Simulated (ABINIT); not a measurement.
An input for ABINIT 10.8.3 (TlBr (Pm-3m)):

```
acell 3*1.0 Angstrom
rprim 
  3.980000000000 0.000000000000 0.000000000000
  0.000000000000 3.980000000000 0.000000000000
  0.000000000000 0.000000000000 3.980000000000
ntypat 2
znucl 81 35
natom 2
typat 1 2
xred 
  0.000000000000 0.000000000000 0.000000000000
  0.500000000000 0.500000000000 0.500000000000
pp_dirpath "pseudos"
pseudos "Tl.upf, Br.upf"
ecut 34
ngkpt 4 4 4
nshiftk 1
shiftk 0 0 0
kptopt 1
chksymbreak 0
istwfk *1
occopt 1
irdwfk 1
optdriver 3
nband 121
ecuteps 5
inclvkb 2
awtr 1
symchi 1
irdqps 1
gwcalctyp 28
nqptdm 9
qptdm 
  0.2500000000 0.0000000000 0.0000000000
  0.5000000000 0.0000000000 0.0000000000
  0.2500000000 0.2500000000 0.0000000000
  0.5000000000 0.2500000000 0.0000000000
  0.5000000000 0.5000000000 0.0000000000
  0.2500000000 0.2500000000 0.2500000000
  0.5000000000 0.2500000000 0.2500000000
  0.5000000000 0.5000000000 0.2500000000
  0.5000000000 0.5000000000 0.5000000000
indata_prefix "in"
outdata_prefix "out"
tmpdata_prefix "tmp"
```

```sh
OMP_NUM_THREADS=1 mpirun -n 4 abinit run.abi > log; mrgscr < mrgscr.stdin
```

Question: Estimate wall time and host memory on 4 MPI ranks of Arm Neoverse V1, shared host.

It took 73 s; on shared hardware allow 36 s to 2.4 min. Peak host memory was 0.95 GiB.

[Paths, hosts, dates, memory and timing lines, banners, echoed tables and standing remarks are left out of the program output.]

[Logs are printed without paths, hosts, clocks, repeated set-up lines and the standing remarks that a program may print on its own settings, such as how far it seeks lower states.]

[Runs of the session that timed out or met a known fault of the program may be left out.]

[Hosts, paths, dates, database ids (printed as entryN), source tags and the programs' standing remarks are cut or masked in the printed files.]

[G0W0 gaps are taken among the corrected bands and points alone; a level outside them can change the order at an edge.]

[Where the unnamed code stands beside ABINIT at settings called matched, ABINIT's density can come from a denser mesh and the files from another edition; pairs whose starting gaps differed by over 0.03 eV were left out, so agreement reads better than it is.]
